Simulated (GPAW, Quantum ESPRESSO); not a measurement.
Consider Sr2GaSbO6 (Fm-3m).

```xyz
10
Lattice="0.0000 3.9887 3.9887 3.9887 0.0000 3.9887 3.9887 3.9887 0.0000" Properties=species:S:1:pos:R:3 pbc="T T T"
Sb    3.9887    3.9887    3.9887
Sr    5.9831    5.9831    5.9831
Sr    1.9944    1.9944    1.9944
Ga    0.0000    0.0000    0.0000
O     5.9822    3.9887    3.9887
O     3.9887    1.9953    3.9887
O     1.9953    3.9887    3.9887
O     3.9887    3.9887    5.9822
O     3.9887    3.9887    1.9953
O     3.9887    5.9822    3.9887
```

Absorber: atom 5, with 1 Sb at 1.99 Å and 1 Ga at 2.00 Å (linear, site symmetry 4mm). Method: Quantum ESPRESSO XSpectra, LDA, excited-electron core hole (neutral cell), 10-atom cell with 5.6 Å between holes, 7×7×7 k points, dipole transitions, Lorentzian half width 0.3 eV up to 4 eV, rising linearly to 2.5 eV at 25 eV.

What does the O K edge look like?

Main maxima up to 24 eV above the zero (height): 0.3 eV (0.94), 3.8 eV (2.17), 6.3 eV (1.78), 8.6 eV (1.39) and 16.8 eV (0.67). A K edge sees empty p states on the absorber. The total-energy difference is 534.33 eV. One term is added: -8.83 eV, since the hole is spin-paired here and a spin-polarised one costs that much less in the free atom (computed apart). The photon energy is then 525.50 eV. The functional leaves an error in such absolute values: in the free atom LDA prices this hole 4.1 eV below PBE (computed apart), and PBE is itself good to a few eV.

The O K spectrum (energy from the energy zero of the input (xe0, at the border of filled and empty states); intensity scaled to a mean of 1 over the first 20 eV; the points at xe0, where the cut of filled states can leave a spike, are interpolated):

| E (eV) | intensity |
| --- | --- |
| -2.0 | 0.06 |
| -1.5 | 0.07 |
| -1.0 | 0.11 |
| -0.5 | 0.23 |
| 0.0 | 0.73 |
| 0.5 | 0.84 |
| 1.0 | 0.59 |
| 1.5 | 0.71 |
| 2.0 | 1.18 |
| 2.5 | 1.66 |
| 3.0 | 2.01 |
| 3.5 | 2.10 |
| 4.0 | 2.01 |
| 4.5 | 1.54 |
| 5.0 | 1.42 |
| 5.5 | 1.45 |
| 6.0 | 1.65 |
| 6.5 | 1.70 |
| 7.0 | 1.35 |
| 7.5 | 1.18 |
| 8.0 | 1.28 |
| 8.5 | 1.39 |
| 9.0 | 1.34 |
| 9.5 | 1.20 |
| 10.0 | 1.05 |
| 10.5 | 0.89 |
| 11.0 | 0.72 |
| 11.5 | 0.59 |
| 12.0 | 0.52 |
| 12.5 | 0.49 |
| 13.0 | 0.49 |
| 13.5 | 0.50 |
| 14.0 | 0.52 |
| 14.5 | 0.55 |
| 15.0 | 0.59 |
| 15.5 | 0.63 |
| 16.0 | 0.65 |
| 16.5 | 0.67 |
| 17.0 | 0.67 |
| 17.5 | 0.66 |
| 18.0 | 0.65 |
| 18.5 | 0.63 |
| 19.0 | 0.61 |
| 19.5 | 0.59 |
| 20.0 | 0.58 |
| 20.5 | 0.57 |
| 21.0 | 0.58 |
| 21.5 | 0.58 |
| 22.0 | 0.59 |
| 22.5 | 0.60 |
| 23.0 | 0.60 |
| 23.5 | 0.61 |
| 24.0 | 0.62 |
| 24.5 | 0.64 |
| 25.0 | 0.66 |
| 25.5 | 0.68 |
| 26.0 | 0.70 |
| 26.5 | 0.72 |
| 27.0 | 0.74 |
| 27.5 | 0.76 |
| 28.0 | 0.77 |
| 28.5 | 0.79 |
| 29.0 | 0.80 |
| 29.5 | 0.80 |
| 30.0 | 0.80 |
| 30.5 | 0.78 |
| 31.0 | 0.76 |
| 31.5 | 0.73 |
| 32.0 | 0.69 |

The holes are only 5.6 Å apart, so the shape is probably not converged with cell size; no larger cell was run here. The structure is a computed Materials Project entry and may be a hypothetical form.

Wall times of the underlying runs (LDA, Sr2GaSbO6, 10 atoms, cutoff 50 Ry), on shared hosts:

| program | run | k-mesh | core hole | hardware | wall time |
| --- | --- | --- | --- | --- | --- |
| Quantum ESPRESSO's pw.x | SCF | 6×6×6 | – | 4 MPI ranks of Arm Neoverse V1 | 99 s |
| Quantum ESPRESSO's pw.x | SCF | 6×6×6 | XCH | 4 MPI ranks of Arm Neoverse V1 | 72 s |
| Quantum ESPRESSO's xspectra.x | a stored spectrum broadened anew | 7×7×7 | XCH | 1 thread of Arm Neoverse V1 | 8.4 s |

Each time is that of one step. Some steps read the files of earlier runs, which need not all be listed here.

[Banner, clock and machine lines of the logs are left out without a mark of their own.]

[Logs are printed without paths, hosts, clocks, repeated set-up lines and the standing remarks that a program may print on its own settings, such as how far it seeks lower states.]

[Hosts, paths, dates, database ids (printed as entryN), source tags and the programs' standing remarks are cut or masked in the printed files.]

[Lists of maxima count a maximum above −3 eV only where it reaches 4 % of the highest in the window and stands out from its surroundings by 2 % of it (1.5 % where it reaches 55 %); shoulders and weaker maxima are passed over, and of the rest the first, up to two pre-edge ones and the few strongest are named.]

[This study's Quantum ESPRESSO runs used version 7.5.]
